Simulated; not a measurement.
# Bands by layer and vacuum level of bilayer SnO

Wanted: the bands by layer, the work function or ionisation potential, and valence spectra of bilayer SnO.

Calculated with an electronic-structure code; DFT, PBEsol, plane-wave PAW, default files, scalar-relativistic, in the first sound run; inputs show where later runs differ.

## Step 1: Starting point

The cell holds 8 atoms: 4 Sn and 4 O. Its edges and angles: a = 4.222 Å, b = 3.355 Å, c = 23.306 Å, α = 90.0°, β = 90.0°, γ = 90.0°. It derives from SnO. How the cell was made: sheets cut from a layered crystal; 2 sheets. Regions: L1, 1 atom (1 Sn); L2, 1 atom (1 O); L3, 1 atom (1 O); rest, 5 atoms (3 Sn and 2 O). Vacuum lies along c.

## Step 2: Relaxing the atoms

Levels and vacuum steps follow bond lengths, so the atoms are relaxed first. A dispersion term is on, which sets the spacing of the sheets.

The input, input.yaml:

```yaml
crystal:
  lattice:
    - [4.22197, 0.0, 0.0]
    - [0.0, 3.355005, 0.0]
    - [0.0, 0.0, 23.3058555691]
  atoms:
    - { symbol: Sn, position: [0.513144, 0.0, 0.678192462] }
    - { symbol: O, position: [0.236857, 0.5, 0.648207853] }
    - { symbol: O, position: [0.736857, 0.0, 0.595254739] }
    - { symbol: Sn, position: [0.013144, 0.5, 0.56527013] }
    - { symbol: Sn, position: [0.513144, 0.0, 0.43472987] }
    - { symbol: O, position: [0.236857, 0.5, 0.404745261] }
    - { symbol: O, position: [0.736857, 0.0, 0.351792147] }
    - { symbol: Sn, position: [0.013144, 0.5, 0.321807538] }
kpoints:
  mp_grid: { grid: [6, 6, 1] }
scf:
  occupations: { method: fermi_dirac, width: 0.02 }
  n_extra_bands: 8
hamiltonian:
  xc: pbesol
  pseudopotentials: { kind: paw }
  dispersion: d3bj
output:
  forces: true
  write_potential: true
  volumetric_format: []
relax:
  f_tol: 0.03
  max_steps: 45
```

Command:

```bash
> dft run input.yaml --threads 4 --pin off --max-ram 8192MiB --backend cpu --events-out ev --progress --plain --runs-dir out
```

Numbers of over 12 decimals in the logs are rounded to 6 here.

What it wrote:

```text
scf.n_extra_bands = 8 over 40 filled bands (N_el = 80.0): the run solves 48 bands
Engine: dft, aarch64-unknown-linux-gnu
Pseudopotentials: kind: paw
Pseudopotential: Sn, paw, valence charge 14, recommended cutoff 420 eV (normal), Sn.paw
Pseudopotential: O, paw, valence charge 6, recommended cutoff 420 eV (normal), O.paw
Functional definition: PBEsol
  exchange = pbesol_x
  correlation = pbesol_c
Crystal: 8 atoms, lattice volume = 330.121 Å³
Basis set: ecut = 420 eV, 6393 PW (Γ), exchange–correlation on 60×48×320 points (8 copies of the dense FFT grid, shifted against one another)
Bands: 48, of which v1, the nominal top of the filled ones, is band 40 counted from 1 (39 counted from 0)
Symmetry: 4 space group operations
Space group: Pmn21 (ITA 31), of the structure as read, at distance tolerance 6.9e-5 Å
k-points: 16 of 36 (time reversal used)
Non-local potential: Sn, projectors of the file, l = 0: 2, l = 1: 2, l = 2: 2, l = 3: 2
Non-local potential: O, projectors of the file, l = 0: 2, l = 1: 2, l = 2: 1
PAW form: soft (Blöchl's): semilocal exchange-correlation on the pseudo side does not see the compensation charge
PAW frozen core: Sn, regenerated for the run's functional, and the local potential with it (the file was generated under x = pbe(κ = 0.804, μ = 0.219515), c = pbe(β = 0.066725))
PAW frozen core: O, regenerated for the run's functional, and the local potential with it (the file was generated under x = pbe(κ = 0.804, μ = 0.219515), c = pbe(β = 0.066725))
PAW one-centre angular grid: Sn, 590 points (default); XC on 64 Gauss nodes
PAW one-centre angular grid: O, 110 points (default); XC on 64 Gauss nodes
Initial density: superposition of atomic densities (neutral atoms: chi_scale 0, normalization atom), corrected by the library's trained network
Initial wavefunctions: pseudopotential atomic-orbital guess
Functional: x = pbesol(κ = 0.804, μ = 0.123457), c = pbesol(β = 0.046)
SCF iter   1: F=—  HF=-26043.092346 eV  |F-HF|=—  |Δ(HF+E_count)|=         —  Δρ=1.00e-2  dr2=3.87e-1  ethr=1.77e-3  ⟨swp⟩=7.1  Hψ=3161  notcnv=0
preconditioner: auto → Resta (q_TF=auto, 2.154 Å⁻¹)  ε∞=2.1  [insulator: Δε(μ)=2.007 eV  Ē_g=17.299 eV  σ=0.020 eV  W_gap=1.00  n_scr=50 (ndim 8)  ℏωp=18.3 eV  f_vac=0.504  D(μ)=0.00/eV (n_scr^D=0)  ε∞_Penn≈2.1  vacuum switching on, ρ_ref=2.2e-2 e/Å³]
SCF iter   2: F=—  HF=-26043.050780 eV  |F-HF|=—  |Δ(HF+E_count)|=   4.16e-2  Δρ=7.05e-3  dr2=1.65e-1  ethr=4.84e-4  ⟨swp⟩=2.9  Hψ=1329  notcnv=0  defer=58
SCF iter   3: F=—  HF=-26043.016326 eV  |F-HF|=—  |Δ(HF+E_count)|=   3.45e-2  Δρ=9.08e-4  dr2=1.58e-3  ethr=2.06e-4  ⟨swp⟩=2.1  Hψ=1029  notcnv=0  defer=58
SCF iter   4: F=—  HF=-26043.016602 eV  |F-HF|=—  |Δ(HF+E_count)|=   2.77e-4  Δρ=2.56e-4  dr2=4.02e-4  ethr=1.97e-6  ⟨swp⟩=2.0  Hψ=1474  notcnv=0  defer=58
SCF iter   5: F=—  HF=-26043.016584 eV  |F-HF|=—  |Δ(HF+E_count)|=   1.78e-5  Δρ=1.18e-4  dr2=4.56e-5  ethr=5.02e-7  ⟨swp⟩=2.0  Hψ=943  notcnv=0  defer=58
SCF iter   6: F=—  HF=-26043.016605 eV  |F-HF|=—  |Δ(HF+E_count)|=   2.06e-5  Δρ=1.01e-4  dr2=3.76e-5  ethr=2.81e-8  ⟨swp⟩=12.9  Hψ=7696  notcnv=0
SCF iter   7: F=-26043.016599 eV  HF=-26043.016600 eV  |F-HF|=9.30e-7  |Δ(HF+E_count)|=   5.47e-6  Δρ=2.27e-5  dr2=1.64e-6  ethr=2.81e-8  ⟨swp⟩=10.5  Hψ=6417  notcnv=0
SCF 1 converged in 7 iterations: F = -26043.016599 eV  dr2 = 1.64e-6
  greatest PAW one-centre occupation: 0.993 electrons in one spin orbital (limit 2), on the Sn atom at site 4 (counted from 0), in its partial waves of l = 2
relax step   1: F+E_penalty+E_count = -26043.01659862 eV  Δ(F+E_penalty+E_count) = +0.000e0 eV  max|allowed force component| = 5.798e-1 eV/Å  Δτ_max = 0.0000 Å  (7 SCF iters, dr2 threshold 2.25e-5 eV, accepted)
Initial density: handed on by an earlier stage of this run
Initial wavefunctions: those handed on with the density
iter 1 solved again at ethr=4.26e-4 eV; its pass at ethr=3.10e-3 eV (dr2=3.41e-1 eV) is discarded
SCF iter   1: F=—  HF=-26043.181377 eV  |F-HF|=—  |Δ(HF+E_count)|=         —  Δρ=1.17e-2  dr2=3.41e-1  ethr=4.26e-4  ⟨swp⟩=1.0  Hψ=3313  notcnv=0  defer=52
preconditioner: auto → Resta (q_TF=auto, 2.154 Å⁻¹)  ε∞=2.1  [insulator: Δε(μ)=1.998 eV  Ē_g=17.584 eV  σ=0.020 eV  W_gap=1.00  n_scr=50 (ndim 8)  ℏωp=18.3 eV  f_vac=0.520  D(μ)=0.00/eV (n_scr^D=0)  ε∞_Penn≈2.1  vacuum switching on, ρ_ref=2.2e-2 e/Å³]
SCF iter   2: F=—  HF=-26043.090811 eV  |F-HF|=—  |Δ(HF+E_count)|=   9.06e-2  Δρ=5.81e-3  dr2=6.78e-2  ethr=4.26e-4  ⟨swp⟩=2.0  Hψ=1024  notcnv=0  defer=52
SCF iter   3: F=—  HF=-26043.083581 eV  |F-HF|=—  |Δ(HF+E_count)|=   7.23e-3  Δρ=3.32e-3  dr2=3.44e-2  ethr=8.48e-5  ⟨swp⟩=2.9  Hψ=1140  notcnv=0  defer=54
SCF iter   4: F=—  HF=-26043.077176 eV  |F-HF|=—  |Δ(HF+E_count)|=   6.41e-3  Δρ=8.75e-4  dr2=1.56e-3  ethr=4.31e-5  ⟨swp⟩=2.2  Hψ=1074  notcnv=0  defer=54
SCF iter   5: F=—  HF=-26043.077225 eV  |F-HF|=—  |Δ(HF+E_count)|=   4.91e-5  Δρ=2.70e-4  dr2=5.02e-4  ethr=1.95e-6  ⟨swp⟩=2.0  Hψ=1060  notcnv=0  defer=54
SCF iter   6: F=—  HF=-26043.077166 eV  |F-HF|=—  |Δ(HF+E_count)|=   5.92e-5  Δρ=9.93e-5  dr2=2.62e-5  ethr=6.28e-7  ⟨swp⟩=2.0  Hψ=929  notcnv=0  defer=54
SCF iter   7: F=-26043.077168 eV  HF=-26043.077170 eV  |F-HF|=1.53e-6  |Δ(HF+E_count)|=   4.26e-6  Δρ=4.80e-5  dr2=6.11e-6  ethr=2.63e-8  ⟨swp⟩=12.6  Hψ=7512  notcnv=0
SCF 2 converged in 7 iterations: F = -26043.077168 eV  dr2 = 6.11e-6
relax step   2: F+E_penalty+E_count = -26043.07716839 eV  Δ(F+E_penalty+E_count) = -6.057e-2 eV  max|allowed force component| = 1.893e-1 eV/Å  Δτ_max = 0.1920 Å  (7 SCF iters, dr2 threshold 2.10e-5 eV, accepted)
SCF iter   1: F=—  HF=-26043.085578 eV  |F-HF|=—  |Δ(HF+E_count)|=         —  Δρ=1.58e-3  dr2=7.40e-3  ethr=6.48e-5  ⟨swp⟩=4.2  Hψ=1832  notcnv=0  defer=52
preconditioner: auto → Resta (q_TF=auto, 2.154 Å⁻¹)  ε∞=2.1  [insulator: Δε(μ)=1.954 eV  Ē_g=17.551 eV  σ=0.020 eV  W_gap=1.00  n_scr=50 (ndim 8)  ℏωp=18.3 eV  f_vac=0.520  D(μ)=0.00/eV (n_scr^D=0)  ε∞_Penn≈2.1  vacuum switching on, ρ_ref=2.2e-2 e/Å³]
SCF iter   2: F=—  HF=-26043.083669 eV  |F-HF|=—  |Δ(HF+E_count)|=   1.91e-3  Δρ=7.95e-4  dr2=1.40e-3  ethr=9.25e-6  ⟨swp⟩=2.0  Hψ=1137  notcnv=0  defer=52
SCF iter   3: F=—  HF=-26043.083406 eV  |F-HF|=—  |Δ(HF+E_count)|=   2.63e-4  Δρ=4.40e-4  dr2=6.04e-4  ethr=1.75e-6  ⟨swp⟩=2.0  Hψ=1032  notcnv=0  defer=52
SCF iter   4: F=—  HF=-26043.083299 eV  |F-HF|=—  |Δ(HF+E_count)|=   1.07e-4  Δρ=1.23e-4  dr2=3.69e-5  ethr=7.55e-7  ⟨swp⟩=2.0  Hψ=981  notcnv=0  defer=52
SCF iter   5: F=—  HF=-26043.083298 eV  |F-HF|=—  |Δ(HF+E_count)|=   1.85e-6  Δρ=3.81e-5  dr2=6.01e-6  ethr=4.62e-8  ⟨swp⟩=2.0  Hψ=983  notcnv=0  defer=52
SCF iter   6: F=-26043.083297 eV  HF=-26043.083297 eV  |F-HF|=4.41e-7  |Δ(HF+E_count)|=   6.02e-8  Δρ=1.74e-5  dr2=8.44e-7  ethr=2.80e-9  ⟨swp⟩=11.6  Hψ=6228  notcnv=0
SCF 3 converged in 6 iterations: F = -26043.083297 eV  dr2 = 8.44e-7
relax step   3: F+E_penalty+E_count = -26043.08329701 eV  Δ(F+E_penalty+E_count) = -6.129e-3 eV  max|allowed force component| = 1.100e-1 eV/Å  Δτ_max = 0.0287 Å  (6 SCF iters, dr2 threshold 2.24e-6 eV, accepted)
[...]
relax step   4: F+E_penalty+E_count = -26043.09106460 eV  Δ(F+E_penalty+E_count) = -7.768e-3 eV  max|allowed force component| = 3.660e-2 eV/Å  Δτ_max = 0.0487 Å  (6 SCF iters, dr2 threshold 1.29e-6 eV, accepted)
SCF iter   1: F=—  HF=-26043.091965 eV  |F-HF|=—  |Δ(HF+E_count)|=         —  Δρ=8.01e-4  dr2=1.63e-3  ethr=2.94e-5  ⟨swp⟩=3.3  Hψ=1535  notcnv=0  defer=52
preconditioner: auto → Resta (q_TF=auto, 2.154 Å⁻¹)  ε∞=2.1  [insulator: Δε(μ)=1.958 eV  Ē_g=17.563 eV  σ=0.020 eV  W_gap=1.00  n_scr=50 (ndim 8)  ℏωp=18.3 eV  f_vac=0.519  D(μ)=0.00/eV (n_scr^D=0)  ε∞_Penn≈2.1  vacuum switching on, ρ_ref=2.2e-2 e/Å³]
SCF iter   2: F=—  HF=-26043.091564 eV  |F-HF|=—  |Δ(HF+E_count)|=   4.02e-4  Δρ=3.89e-4  dr2=3.09e-4  ethr=2.04e-6  ⟨swp⟩=2.0  Hψ=1023  notcnv=0  defer=52
SCF iter   3: F=—  HF=-26043.091517 eV  |F-HF|=—  |Δ(HF+E_count)|=   4.69e-5  Δρ=1.68e-4  dr2=1.06e-4  ethr=3.86e-7  ⟨swp⟩=2.1  Hψ=1017  notcnv=0  defer=52
SCF iter   4: F=—  HF=-26043.091498 eV  |F-HF|=—  |Δ(HF+E_count)|=   1.83e-5  Δρ=5.84e-5  dr2=7.70e-6  ethr=1.33e-7  ⟨swp⟩=2.0  Hψ=977  notcnv=0  defer=52
SCF iter   5: F=—  HF=-26043.091518 eV  |F-HF|=—  |Δ(HF+E_count)|=   1.99e-5  Δρ=2.48e-5  dr2=2.66e-6  ethr=9.62e-9  ⟨swp⟩=2.0  Hψ=987  notcnv=0  defer=52
SCF iter   6: F=—  HF=-26043.091518 eV  |F-HF|=—  |Δ(HF+E_count)|=   3.31e-7  Δρ=6.14e-6  dr2=1.10e-7  ethr=3.32e-9  ⟨swp⟩=2.0  Hψ=921  notcnv=0  defer=52
SCF iter   7: F=-26043.091518 eV  HF=-26043.091518 eV  |F-HF|=3.71e-8  |Δ(HF+E_count)|=   2.87e-8  Δρ=4.22e-6  dr2=5.16e-8  ethr=1.25e-10  ⟨swp⟩=10.5  Hψ=5427  notcnv=0
SCF 5 converged in 7 iterations: F = -26043.091518 eV  dr2 = 5.16e-8
relax step   5: F+E_penalty+E_count = -26043.09151800 eV  Δ(F+E_penalty+E_count) = -4.534e-4 eV  max|allowed force component| = 1.003e-2 eV/Å  Δτ_max = 0.0117 Å  (7 SCF iters, accepted)
NSCF: frozen V_eff on 16 k-points
the band table was solved once a step of the walk had ended and its energy, with any forces and stress, was formed, with the checks that follow a solve (4107 applications of the Hamiltonian). They found nothing against the state; the energy, forces and stress were not computed again (output.eigenvalues in the input reference)
WARN: The output density's exchange-correlation potential varies sharply where the density is thin. Do not read a vacuum level from v_tot or v_xc, or from such a field of the output density. On a cell that repeats whose density bears no net charge and no dipole along the vacuum's axis use v_es (v_loc + v_h of the components); under efield.dipole_correction with no amplitude use v_es + v_field, which holds any externa [...]
SCF converged after 7 iterations
Free energy (F): -26043.091518 eV
Harris-Foulkes:  -26043.091518 eV  (|F-HF|=3.71e-8)
Internal energy: -26043.091518 eV  (E = F + TS)
E sigma→0 (E₀):  -26043.091518 eV
Fermi energy:    1.866753 eV
--- Per-component energies (eV) ---
  E_band       = -1015.015317
  E_kinetic    = 1443.659642
  E_local      = -56353.833378  (includes V_loc(G=0)·N_el)
  E_nonlocal   = 72.377476
  E_hartree    = 28070.214722
  E_xc         = -1806.734992
  E_vxc        = -758.898613  (∫ρ·V_xc dr)
  E_paw        = -16868.299410  (= ΣΔE_a)
  E_vpaw       = -1558.775080  (= ΣTr[D̂ρ^β])
  E_aug_tail   = 0.009652  (compensation charges beyond the density's cutoff)
  E_ewald      = 19399.447829
  E_disp       = -1.213570  (pairwise vdW)
  E_core_change = 1.280511  (= ΣΔE_core)
  E_smearing   = -0.000000  (= −TS)
  E_closure    = 0.000000  (closes the sum)
  Σ components = -26043.091518   (vs F -26043.091518, Δ=0.00e0)
--- Forces (eV/Å), atoms counted from 1 ---
  atom   1  Sn    -0.00462307     0.00000000     0.00071826
  atom   2  O      0.00540967     0.00000000     0.00650371
  atom   3  O      0.00796766    -0.00000000     0.00152049
  atom   4  Sn    -0.00876475     0.00000000    -0.01003097
  atom   5  Sn    -0.00876475     0.00000000     0.01003097
  atom   6  O      0.00796766    -0.00000000    -0.00152049
  atom   7  O      0.00540967     0.00000000    -0.00650371
  atom   8  Sn    -0.00462307     0.00000000    -0.00071826
  max |Σ_I F_I| component: 2.10e-5 eV/Å
--- Band table (eV; the first three rows and the last of 16) ---
  k-point 0: bands = [... 36 lower, -1.0539, -0.8279, -0.0770, 0.8482, 3.3527, 4.1613, 4.1738, 4.6368, ... 4 higher]
  k-point 1: bands = [... 36 lower, -1.1386, -0.7357, -0.0227, 0.8971, 3.9894, 4.4557, 4.5551, 4.8174, ... 4 higher]
  k-point 2: bands = [... 36 lower, -1.0244, -0.2434, 0.1086, 0.7190, 2.8569, 3.8914, 4.5247, 4.9932, ... 4 higher]
  k-point 15: bands = [... 36 lower, 0.0959, 0.0959, 0.5426, 0.5426, 2.9037, 2.9037, 3.9701, 3.9701, ... 4 higher]
--- Relaxed structure (5 steps of the walk, 5 accepted, 0 SCFs on fresh bases) ---
  F+E_penalty+E_count = -26043.09151800 eV   max|allowed force component| = 1.003e-2 eV/Å
  atoms:
    - { symbol: Sn, position: [0.507190, 0.0, 0.669921] }
    - { symbol: O, position: [0.242132, 0.5, 0.639162] }
    - { symbol: O, position: [0.744357, 0.0, 0.590441] }
    - { symbol: Sn, position: [0.00632233, 0.5, 0.559108] }
    - { symbol: Sn, position: [0.506322, 0.0, 0.440892] }
    - { symbol: O, position: [0.244357, 0.5, 0.409559] }
    - { symbol: O, position: [0.742132, 0.0, 0.360838] }
    - { symbol: Sn, position: [0.00719015, 0.5, 0.330079] }
```

The job ended after 27 s (4 threads of Arm Neoverse V2, shared host; peak memory 0.73 GiB; 1.7 min of CPU time).

Relaxation path:

| step | energy less that of the first step (eV) | largest force component (eV/Å) |
| --- | --- | --- |
| 1 | 0.0000 | 0.5798 |
| 2 | -0.0606 | 0.1893 |
| 3 | -0.0667 | 0.1100 |
| 4 | -0.0745 | 0.0366 |
| 5 | -0.0749 | 0.0100 |

Forces are held to the 4 operations that the run works with; a distortion that breaks them can't arise in this run.

The atoms that moved most (Å):

| atom | dx | dy | dz | length |
| --- | --- | --- | --- | --- |
| O7 | 0.022 | 0.000 | 0.211 | 0.212 |
| O2 | 0.022 | 0.000 | -0.211 | 0.212 |
| Sn8 | -0.025 | 0.000 | 0.193 | 0.194 |
| Sn1 | -0.025 | 0.000 | -0.193 | 0.194 |
| Sn4 | -0.029 | 0.000 | -0.144 | 0.146 |
| Sn5 | -0.029 | 0.000 | 0.144 | 0.146 |
| O3 | 0.032 | 0.000 | -0.112 | 0.117 |
| O6 | 0.032 | 0.000 | 0.112 | 0.117 |

A gap read on the k-mesh alone can miss the band edges.

This step gave:

- free energy: -26043.0915 eV
- Fermi energy: 1.867 eV
- symmetry operations: 4
- gap on the k-mesh: 1.960 eV
- ionisation potential, upper face: 5.003 eV
- upper vacuum level less the lowest empty level (Kohn–Sham affinity): 3.043 eV
- ionisation potential, lower face: 5.003 eV

The relaxation ends 9.4 meV an atom lower, with a largest force component of 0.010 eV/Å.

## Step 3: Bands by layer

The main run: bands along the zone's path, each state's share in the top and middle regions, the DOS and the planar potential.

The input, input.yaml:

```yaml
crystal:
  lattice:
    - [4.22197, 0.0, 0.0]
    - [0.0, 3.355005, 0.0]
    - [0.0, 0.0, 23.3058555691]
  atoms:
    - { symbol: Sn, position: [0.5071901526, 0.0, 0.6699205082] }
    - { symbol: O, position: [0.2421322329, 0.5, 0.6391624937] }
    - { symbol: O, position: [0.7443572848, 0.0, 0.5904412731] }
    - { symbol: Sn, position: [0.0063223297, 0.5, 0.5591075393] }
    - { symbol: Sn, position: [0.5063223297, 0.0, 0.4408924607] }
    - { symbol: O, position: [0.2443572848, 0.5, 0.4095587269] }
    - { symbol: O, position: [0.7421322329, 0.0, 0.3608375063] }
    - { symbol: Sn, position: [0.0071901526, 0.5, 0.3300794918] }
kpoints:
  mp_grid: { grid: [6, 8, 1] }
scf:
  occupations: { method: fermi_dirac, width: 0.02 }
  n_extra_bands: 10
hamiltonian:
  xc: pbesol
  pseudopotentials: { kind: paw }
output:
  forces: true
  write_potential: true
  volumetric_format: []
  efg: { contact_densities: true }
  dos:
    projected: true
    de: 0.05
    e_range: [-30, 12]
    method: { smearing: { sigma: 0.12, scheme: gaussian } }
  eigenstates:
    kpoints:
      - [0.5, 0.0, 0.0]
      - [0.45, 0.0, 0.0]
      - [0.4, 0.0, 0.0]
      - [0.35, 0.0, 0.0]
      - [0.3, 0.0, 0.0]
      - [0.25, 0.0, 0.0]
      # [... 40 more points ...]
      - [0.5, 0.07142857, 0.0]
      - [0.5, 0.03571429, 0.0]
    e_range: [-8.0, 6.0]
    unfold:
      supercell_matrix: [[1, 0, 0], [0, 1, 0], [0, 0, 1]]
      layers:
        axis: 3
        edges: [0.158449, 0.425226, 0.425326, 0.574673, 0.574773, 0.84155]
```

What it wrote:

```text
[...]
Sn: output.efg is read without spin–orbit coupling, which moves field gradients at and beside such atoms by some per cent and up to a factor of two; PAW files take it under magnetization.noncollinear and magnetization.spin_orbit
[...]
Crystal: 8 atoms, lattice volume = 330.121 Å³
Basis set: ecut = 420 eV, 6393 PW (Γ), exchange–correlation on 60×48×320 points (8 copies of the dense FFT grid, shifted against one another)
Bands: 50, of which v1, the nominal top of the filled ones, is band 40 counted from 1 (39 counted from 0)
Symmetry: 4 space group operations
[...]
k-points: 20 of 48 (time reversal used)
[...]
SCF iter   1: F=—  HF=-26041.957073 eV  |F-HF|=—  |Δ(HF+E_count)|=         —  Δρ=9.80e-3  dr2=3.92e-1  ethr=1.77e-3  ⟨swp⟩=7.0  Hψ=4147  notcnv=0
[...]
SCF iter   9: F=-26041.878763 eV  HF=-26041.878763 eV  |F-HF|=4.71e-9  |Δ(HF+E_count)|=   1.51e-7  Δρ=1.19e-6  dr2=3.79e-9  ethr=1.25e-10  ⟨swp⟩=19.4  Hψ=7837  notcnv=0
SCF 1 converged in 9 iterations: F = -26041.878763 eV  dr2 = 3.79e-9
[...]
NSCF: frozen V_eff on 48 k-points
[...]
SCF converged after 9 iterations
Free energy (F): -26041.878763 eV
[...]
Internal energy: -26041.878763 eV  (E = F + TS)
E sigma→0 (E₀):  -26041.878763 eV
Fermi energy:    1.799210 eV
[...]
--- Forces (eV/Å), atoms counted from 1 ---
  atom   1  Sn    -0.00206460     0.00000000     0.06904800
  atom   2  O      0.00280825     0.00000000     0.01903389
  atom   3  O      0.00692182     0.00000000     0.01220250
  atom   4  Sn    -0.00766335     0.00000000     0.02862210
  atom   5  Sn    -0.00766335     0.00000000    -0.02862210
  atom   6  O      0.00692182     0.00000000    -0.01220250
  atom   7  O      0.00280825     0.00000000    -0.01903389
  atom   8  Sn    -0.00206460     0.00000000    -0.06904800
  max |Σ_I F_I| component: 4.23e-6 eV/Å
--- PAW observables at the nuclei: V_zz in 10²¹ V/m², potentials from the cell's mean, atoms counted from 1 ---
  atom   1  Sn V_zz =   -22.523490   η = 0.3788   by run symmetry: allowed
            electrostatic potential = -8163.611976 V   contact ρ = 1234643.766698 e/Å³
  atom   2  O  V_zz =    -6.588624   η = 0.1008   by run symmetry: allowed
            electrostatic potential = -615.762714 V   contact ρ = 2145.488926 e/Å³
  atom   3  O  V_zz =    -7.150420   η = 0.0531   by run symmetry: allowed
            electrostatic potential = -615.741942 V   contact ρ = 2145.486740 e/Å³
  atom   4  Sn V_zz =   -21.231566   η = 0.4080   by run symmetry: allowed
            electrostatic potential = -8163.536351 V   contact ρ = 1234637.084475 e/Å³
  atom   5  Sn V_zz =   -21.231566   η = 0.4080   by run symmetry: allowed
            electrostatic potential = -8163.536351 V   contact ρ = 1234637.084475 e/Å³
  atom   6  O  V_zz =    -7.150420   η = 0.0531   by run symmetry: allowed
            electrostatic potential = -615.741942 V   contact ρ = 2145.486740 e/Å³
  atom   7  O  V_zz =    -6.588624   η = 0.1008   by run symmetry: allowed
            electrostatic potential = -615.762714 V   contact ρ = 2145.488926 e/Å³
  atom   8  Sn V_zz =   -22.523490   η = 0.3788   by run symmetry: allowed
            electrostatic potential = -8163.611976 V   contact ρ = 1234643.766698 e/Å³
--- Band table (eV; the first three rows and the last of 20) ---
  k-point 0: bands = [... 36 lower, -1.0544, -0.8285, -0.0775, 0.8479, 3.3524, 4.1609, 4.1735, 4.6364, ... 6 higher]
  k-point 1: bands = [... 36 lower, -1.1038, -0.7832, -0.0457, 0.8815, 3.7352, 4.4182, 4.5561, 4.6639, ... 6 higher]
  k-point 2: bands = [... 36 lower, -1.1949, -0.5477, 0.0348, 0.8874, 3.5718, 4.5316, 4.6513, 5.3144, ... 6 higher]
  k-point 19: bands = [... 36 lower, 0.0956, 0.0956, 0.5421, 0.5421, 2.9033, 2.9033, 3.9700, 3.9700, ... 6 higher]
```

It took 33 s on 4 threads; peak memory 1 GiB; 2.1 min of CPU time.

The column dr2 measures how far the density is from self-consistency, as an energy; F and HF (Harris–Foulkes) agree once it is small.

Numbers from this step:

```yaml
free_energy: -26041.8788 eV
fermi_energy: 1.799 eV
gap_on_the_k_mesh: 1.812 eV
zero_of_energy: valence-band maximum
share_of_occupied_states_in_no_projected_shell: 0.0034 of the occupied states in the window
ionisation_potential_upper_face: 4.998 eV
upper_vacuum_level_less_the_lowest_empty_level_kohn_sham_affinity: 3.222 eV
ionisation_potential_lower_face: 4.998 eV
gap_on_the_path: 1.776 eV
```

[end of part 1 of 4]

[Logs are printed without paths, hosts, clocks, repeated set-up lines and the standing remarks that a program may print on its own settings, such as how far it seeks lower states.]

[Hosts, paths, dates, database ids (printed as entryN), source tags and the programs' standing remarks are cut or masked in the printed files.]

[Maps of the electrostatic potential energy from the program leave out the sawtooth potential of an applied field or a dipole correction, so their vacuum need not be flat; work functions include it.]
